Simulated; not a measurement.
## Ta3N5 (Cmcm): band gap by G0W0 on PBE

Wanted: the gap of Ta3N5 (Cmcm) with a many-body correction, and the time that it takes.

Method: PBE, then G0W0 on it, plane waves, PAW.

Most raw output is cut from this account.

## 1. Starting point

Symmetry: Cmcm, No. 63, orthorhombic system. Conventional cell: a = 3.886 Å, b = 10.212 Å, c = 10.262 Å, α = 90.00°, β = 90.00°, γ = 90.00°. Nearest to Ta lie 6 N at 2.04 to 2.14 Å. Nearest to Ta lie 6 N at 1.96 to 2.24 Å. N has 4 Ta at 2.06 to 2.22 Å nearest. Nearest to N lie 3 Ta at 1.96 to 2.04 Å. Nearest to N lie 4 Ta at 2.03 to 2.24 Å. Farther neighbours and most contacts between anions are not listed.

Coordinates:

```
Ta N
1.0
     1.94310   -5.10590    0.00000
     1.94310    5.10590    0.00000
     0.00000    0.00000   10.26240
Ta N
6 10
Direct
  0.80290 0.19710 0.25000
  0.19710 0.80290 0.75000
  0.86545 0.13455 0.55906
  0.13455 0.86545 0.05906
  0.13455 0.86545 0.44094
  0.86545 0.13455 0.94094
  0.23678 0.76322 0.25000
  0.76322 0.23678 0.75000
  0.95299 0.04701 0.11949
  0.04701 0.95299 0.61949
  0.04701 0.95299 0.88051
  0.95299 0.04701 0.38051
  0.69138 0.30862 0.07378
  0.30862 0.69138 0.57378
  0.30862 0.69138 0.92622
  0.69138 0.30862 0.42622
```

The cell and positions come from the Crystallography Open Database and are kept as given unless a step says otherwise. Spin-orbit coupling is left out unless a step names it. The default PAW set here is soft_2. Its files were made with PBE.

## 2. The PBE band structure

Levels along a band path and on the mesh show where this functional puts the band edges.

This step: DFT, PBE, plane waves, PAW.

input.yaml

```yaml
crystal:
  lattice:
    - [1.9431, -5.1059, 0.0]
    - [1.9431, 5.1059, 0.0]
    - [0.0, 0.0, 10.2624]
  atoms:
    - { symbol: Ta, position: [0.8029, 0.1971, 0.25] }
    - { symbol: Ta, position: [0.1971, 0.8029, 0.75] }
    - { symbol: Ta, position: [0.86545, 0.13455, 0.55906] }
    - { symbol: Ta, position: [0.13455, 0.86545, 0.05906] }
    - { symbol: Ta, position: [0.13455, 0.86545, 0.44094] }
    - { symbol: Ta, position: [0.86545, 0.13455, 0.94094] }
    - { symbol: "N", position: [0.23678, 0.76322, 0.25] }
    - { symbol: "N", position: [0.76322, 0.23678, 0.75] }
    - { symbol: "N", position: [0.95299, 0.04701, 0.11949] }
    - { symbol: "N", position: [0.04701, 0.95299, 0.61949] }
    - { symbol: "N", position: [0.04701, 0.95299, 0.88051] }
    - { symbol: "N", position: [0.95299, 0.04701, 0.38051] }
    - { symbol: "N", position: [0.69138, 0.30862, 0.07378] }
    - { symbol: "N", position: [0.30862, 0.69138, 0.57378] }
    - { symbol: "N", position: [0.30862, 0.69138, 0.92622] }
    - { symbol: "N", position: [0.69138, 0.30862, 0.42622] }
kpoints:
  mp_grid: { grid: [6, 6, 2] }
  band_path:
    path:
      - [[0.0, 0.0, 0.0], [-0.5, 0.5, 0.0], [-0.2862064298043, 0.7137935701957, 0.0]]
      - [[0.2862064298043, 0.2862064298043, 0.0], [0.0, 0.0, 0.0], [0.0, 0.0, 0.5], [0.2862064298043, 0.2862064298043, 0.5]]
      - [[-0.2862064298043, 0.7137935701957, 0.5], [-0.5, 0.5, 0.5], [-0.5, 0.5, 0.0]]
      - [[0.0, 0.0, 0.0], [-3.93196050982e-18, 0.5, 0.0], [-3.93196050982e-18, 0.5, 0.5], [0.0, 0.0, 0.5], [-0.5, 0.5, 0.5]]
    npoints: 10
hamiltonian:
  xc: pbe
scf:
  occupations: { method: fermi_dirac, width: 0.02 }
  n_extra_bands: 9
output:
  forces: true
  stress: true
  eigenvalues: true
  write_density: true
  write_potential: true
  elf: true
  volumetric_format: npy
```

Launch:

```sh
$ dft run input.yaml --threads 3 --pin off --max-ram 64512MiB --backend cuda --events-out ev --progress --plain --runs-dir out --devices 1 --max-vram 24GiB  # rebuilt from the run's record
```

Elapsed: 14 s, on 1 × NVIDIA H100 80GB HBM3 (shared by 3 runs) with 3 threads of AMD EPYC 7R13 (Zen 3), shared host; peak memory 1.1 GiB; 6.1 s of CPU time.

Numbers from this step:

| Property | Result |
| --- | --- |
| pressure | 5.339 GPa |
| filled bands | 64 |
| gap | 1.212 eV |
| valence top at | k = (0.143, 0.143, 0.000) |
| conduction bottom at | Y |
| least direct gap | 1.479 eV |

Over mesh and path the gap is 1.212 eV, from k = (0.143, 0.143, 0.000) to k = (-0.500, 0.500, 0.000). The least direct gap found is 1.479 eV, at k = (-0.250, 0.250, 0.000). On the 6×6×2 mesh alone the same run gives 1.262 eV, so that mesh misses an edge of PBE: 1.262 − 1.212 = +0.050 eV. The pressure in this cell is 5 GPa; the cell is kept.

Electronic bands along the path, in eV, zero at the top of the highest nominally filled band:

```tsv
point	band 61	band 62	band 63	band 64	band 65	band 66	band 67	band 68
Γ	-0.86	-0.55	-0.32	-0.06	1.45	1.76	2.15	2.46
halfway	-1.09	-0.73	-0.57	-0.15	1.33	2.06	2.35	2.38
Y	-1.00	-0.97	-0.83	-0.35	1.21	1.87	2.35	2.96
halfway	-0.87	-0.81	-0.77	-0.65	2.34	2.54	2.56	2.67
C0	-1.48	-1.15	-0.90	-0.52	1.87	2.33	2.35	2.76
jump to Σ0	-1.48	-1.15	-0.90	-0.52	1.87	2.33	2.35	2.76
halfway	-0.97	-0.73	-0.67	0.00	1.80	2.48	2.55	2.97
Γ	-0.86	-0.55	-0.32	-0.06	1.45	1.76	2.15	2.46
halfway	-0.75	-0.61	-0.41	-0.38	1.51	1.73	2.28	2.50
Z	-0.76	-0.76	-0.58	-0.58	1.63	1.63	2.52	2.52
halfway	-0.93	-0.93	-0.47	-0.47	2.33	2.33	2.90	2.90
A0	-1.21	-1.21	-1.03	-1.03	2.38	2.38	2.75	2.75
jump to E0	-1.21	-1.21	-1.03	-1.03	2.38	2.38	2.75	2.75
halfway	-0.98	-0.98	-0.64	-0.64	2.54	2.54	2.61	2.61
T	-1.22	-1.22	-0.63	-0.63	1.58	1.58	2.70	2.70
halfway	-1.21	-1.11	-0.73	-0.47	1.33	1.79	2.47	2.91
Y	-1.00	-0.97	-0.83	-0.35	1.21	1.87	2.35	2.96
jump to Γ	-0.86	-0.55	-0.32	-0.06	1.45	1.76	2.15	2.46
halfway	-0.94	-0.80	-0.65	-0.14	1.97	2.55	2.70	2.90
S	-1.11	-1.08	-0.62	-0.42	1.77	1.82	2.65	2.94
halfway	-0.96	-0.90	-0.62	-0.46	1.88	1.90	2.69	2.79
R	-0.79	-0.79	-0.56	-0.56	1.98	1.98	2.71	2.71
halfway	-0.98	-0.98	-0.45	-0.45	2.42	2.42	2.69	2.69
Z	-0.76	-0.76	-0.58	-0.58	1.63	1.63	2.52	2.52
halfway	-0.86	-0.86	-0.72	-0.72	1.66	1.66	2.71	2.71
T	-1.22	-1.22	-0.63	-0.63	1.58	1.58	2.70	2.70
```

Electrostatic potential energy in the bc plane of the conventional cell at fractional x = 0.000, with atoms of Ta and N within 0.2 Å of it. With pseudopotentials it is smooth inside the atoms' cores, unlike the true potential.

Ten even steps from '_' (-60 eV) to '@' (17 eV), each cell a mean:
```
%%%%##****##%%##++==##@@@@@@@@@@@@@@@@@@@@@@##==..__::++%%
**==**%%%%@@@@**..__==%%@@@@@@@@@@@@@@@@@@@@##--____..++##
--__::##@@@@@@##==--**@@@@@@@@@@@@@@@@@@@@@@%%++--::==**##
++::==##########%%%%@@@@@@@@@@@@@@@@@@@@@@@@%%%%######%%%%
@@%%%%##++----++##@@@@@@@@@@@@@@@@@@@@@@@@##++##%%@@@@@@@@
@@@@%%**::____::**%%@@@@@@@@@@@@@@@@@@@@##::__--%%@@@@@@@@
@@@@%%**--____--**%%@@@@@@@@@@@@@@@@@@@@%%--::==%%@@@@@@@@
%%**####**==++**%%@@@@@@@@@@@@@@@@@@@@@@@@%%##%%%%%%%%@@@@
--..--##%%%%%%%%####%%@@@@@@@@@@@@@@@@@@@@@@%%##**++**%%%%
==..--##@@@@@@**::..++@@@@@@@@@@@@@@@@@@@@@@##==..__::**##
%%####%%%%%%%%**::..++@@@@@@@@@@@@@@@@@@@@@@##--____..++##
@@%%**++++**%%%%##**%%@@@@@@@@@@@@@@@@@@@@@@##++::..--**%%
%%##--____::**%%@@@@@@@@@@@@@@@@@@@@%%++==**%%%%****##%%%%
##**--____::++%%@@@@@@@@@@@@@@@@@@@@##..__--%%@@%%%%##++++
**##++--::==##%%@@@@@@@@@@@@@@@@@@@@%%==--**%%@@@@%%==__..
##@@%%######%%@@@@@@@@@@@@@@@@@@@@@@@@%%%%%%######%%**----
@@@@@@@@@@%%****%%@@@@@@@@@@@@@@@@@@@@@@%%**==::==**%%%%%%
@@@@@@@@@@**....++@@@@@@@@@@@@@@@@@@@@@@##==______==##@@@@
@@@@@@@@@@**::::**@@@@@@@@@@@@@@@@@@@@@@##++..__..++##@@@@
@@@@@@%%%%%%##%%@@@@@@@@@@@@@@@@@@@@@@@@%%##++==++####**##
**%%##++++**%%@@@@@@@@@@@@@@@@@@@@@@@@######%%%%%%%%++..::
**##==....--**%%@@@@@@@@@@@@@@@@@@@@##::..==%%@@@@%%++..::
%%**--____..++%%@@@@@@@@@@@@@@@@@@@@##::..==%%%%%%%%######
%%##==::..==**%%@@@@@@@@@@@@@@@@@@@@@@##**%%%%##++++**##%%
```
Columns run along b (10.2 Å; values clipped at the 3rd and 97th percentile), rows up along c (10.3 Å), edges of the conventional cell, whose origin can differ from the input's. Atoms in or near the plane, at fractional coordinates: Ta at (0.20, 0.75), Ta at (0.80, 0.25), Ta at (0.13, 0.06), Ta at (0.87, 0.56), Ta at (0.87, 0.94), Ta at (0.13, 0.44), N at (0.76, 0.75), N at (0.24, 0.25), N at (0.05, 0.62), N at (0.95, 0.12), N at (0.95, 0.38), N at (0.05, 0.88), N at (0.31, 0.57), N at (0.69, 0.07) and more.

Valence density in the bc plane of the conventional cell at fractional x = 0.000, with atoms of Ta and N within 0.2 Å of it. It is the smooth field of the valence electrons, not physical close to the nuclei.

Ten even steps from '_' (0.0 e/Å³) to '@' (4.4 e/Å³), each cell a mean:
```
....::::::....::==++--..____________________..++@@@@%%--..
--++==::____..--##%%++..____________________..**@@%%@@==::
**%%##--..__..::++**--..______________________--##%%++::::
==**++::..............______________________..........__..
..::::::==####==..______________________..--==::..________
______::%%@@@@%%::______________________::**%%++::________
____..::##@@@@##..______________________::++##++..________
::----::--====::..________________________..::....______..
**%%**--..__....----..________________________..----::..::
**##**::____..--####==..______________________==@@@@##--::
::--::....__..--####==..____________________..**@@%%@@==..
__..::====::....----..________________........==%%@@**::__
....**@@@@%%::______________________..==++--......::::....
::::##@@@@@@--______________________--##%%++::____..--++==
==::==##%%++..______________________::++**==..____..++%%%%
--..__..........______________________..............==****
__________::--==::________________________::**##**--..::..
________..--####==..______________________++@@%%@@++..____
________..--****--..______________________==@@@@@@==..____
..________..::::..______________________....==++--::::----
==....----::..______________________..::--::....__..++####
==::++@@@@##::______________________::**##++..____..==####
..::##@@%%@@--______________________::**##++..____..::----
__..==%%%%**::......________________..::--::....--==--....
```
Columns run along b (10.2 Å), rows up along c (10.3 Å), edges of the conventional cell, whose origin can differ from the input's. Atoms in or near the plane, at fractional coordinates: Ta at (0.20, 0.75), Ta at (0.80, 0.25), Ta at (0.13, 0.06), Ta at (0.87, 0.56), Ta at (0.87, 0.94), Ta at (0.13, 0.44), N at (0.76, 0.75), N at (0.24, 0.25), N at (0.05, 0.62), N at (0.95, 0.12), N at (0.95, 0.38), N at (0.05, 0.88), N at (0.31, 0.57), N at (0.69, 0.07) and more.

## 3. One-shot GW

G0W0 replaces the xc potential by a self-energy built once from the orbitals of the start. Levels are corrected in the window of bands that the input names, at points of the mesh.

This step: G0W0 on PBE, plane waves, PAW.

input.yaml, the sections that differ from step 2:

```yaml
kpoints:
  mp_grid: { grid: [4, 4, 2] }
scf:
  occupations: { method: fixed }
gw:
  n_empty_bands: 849
  ecut_chi: 150.0
  qp_bands: [v4, c4]
  qp_kpoints: band_edges
  screening: { model: contour_deformation }
# crystal, hamiltonian: as in step 2
# output: removed
```

Run time: 75 s. Hardware: 1 × NVIDIA H100 80GB HBM3 (shared by 3 runs) with 3 threads; peak memory 3.7 GiB.

This step gave:

```yaml
bands_summed: 913
rpa_eps_infinity_on_this_mesh_eigenvalues: 10.29, 10.30, 12.79
plane_waves_in_the_screening_matrix: 853
q_points_in_the_mesh: 32
g0w0_gap_over_the_corrected_points: 1.763 eV
k_of_the_valence_top: 0, 0, 0
k_of_the_conduction_bottom: -0.5, -0.5, 0
starting_gap_on_the_mesh: 1.262 eV
z_at_the_valence_top: 0.7492
z_at_the_conduction_bottom: 0.7786
least_direct_g0w0_gap_over_the_corrected_points: 1.992 eV
```

Over 13 of 14 irreducible mesh points the G0W0 gap is 1.763 eV, from k = Γ to k = (-0.500, -0.500, 0.000). The PBE gap of this run on the mesh is 1.262 eV. The two states that bound the G0W0 gap lie that far apart at the start, so the correction of the gap is 1.763 − 1.262 = +0.501 eV. The start of this run differs from the step before in mesh (6×6×2 and 4×4×2).

Labels follow the order of the start: v1 is the top filled band, c1 the lowest empty one; levels that stay degenerate share a row, the window can cut a multiplet, doubted levels are not marked in this list, bands outside the window were not corrected, and the list may be a part of the corrected levels. The levels before and after the correction (eV, zero at the valence-band top of each column):

```tsv
	conduction bottom	valence top
Kohn-Sham	1.26	0.00
G0W0	1.76	0.00
```

```tsv
	level	occupation	energy (eV)
Kohn-Sham	Γ v3	2	-0.497
Kohn-Sham	Γ v2	2	-0.268
Kohn-Sham	Γ v1	2	0.000
Kohn-Sham	Γ c1	0	1.498
Kohn-Sham	Γ c2	0	1.808
Kohn-Sham	Γ c3	0	2.197
Kohn-Sham	(-0.5 -0.5 0) v3	2	-0.910
Kohn-Sham	(-0.5 -0.5 0) v2	2	-0.773
Kohn-Sham	(-0.5 -0.5 0) v1	2	-0.289
Kohn-Sham	(-0.5 -0.5 0) c1	0	1.262
Kohn-Sham	(-0.5 -0.5 0) c2	0	1.921
Kohn-Sham	(-0.5 -0.5 0) c3	0	2.406
G0W0	Γ v3	2	-0.553
G0W0	Γ v2	2	-0.293
G0W0	Γ v1	2	0.000
G0W0	Γ c1	0	2.025
G0W0	Γ c2	0	2.348
G0W0	Γ c3	0	2.738
G0W0	(-0.5 -0.5 0) v3	2	-0.927
G0W0	(-0.5 -0.5 0) v2	2	-0.851
G0W0	(-0.5 -0.5 0) v1	2	-0.325
G0W0	(-0.5 -0.5 0) c1	0	1.763
G0W0	(-0.5 -0.5 0) c2	0	2.454
G0W0	(-0.5 -0.5 0) c3	0	2.938
```

The parts of the quasiparticle energy for the two states that bound the G0W0 gap, in eV on the run's own scale (QP = start + Σx + Σc − Vxc, with Σc at the quasiparticle energy):

```tsv
edge	k	band	start	Σx	Σc	Vxc	Z	QP
valence top	Γ	64	11.948	−21.415	2.421	−18.796	0.749	11.750
conduction bottom	(-0.500, -0.500, 0.000)	65	13.210	−12.988	−4.694	−17.985	0.779	13.513
```

(Part 1 of 2 ends here.)

[Paths, hosts, dates, memory and timing lines, banners, echoed tables and standing remarks are left out of the program output.]

[Logs are printed without paths, hosts, clocks, repeated set-up lines and the standing remarks that a program may print on its own settings, such as how far it seeks lower states.]

[Runs of the session that timed out or met a known fault of the program may be left out.]

[Cells called generated may have been cut or substituted from an entry of the Crystallography Open Database or the Materials Project.]

[Hosts, paths, dates, database ids (printed as entryN), source tags and the programs' standing remarks are cut or masked in the printed files.]

[Where an RPA ε∞ is given, it is that of the G0W0 mesh and is not shown converged in it. Names of k-points follow the symmetry that the program found, which can be lower than the space group named. Band edges on a path are those of the sampled points; other points can move an edge, and change direct to indirect where valleys lie close.]

[Hybrid gaps are those of their k-mesh and are not shown converged in it.]
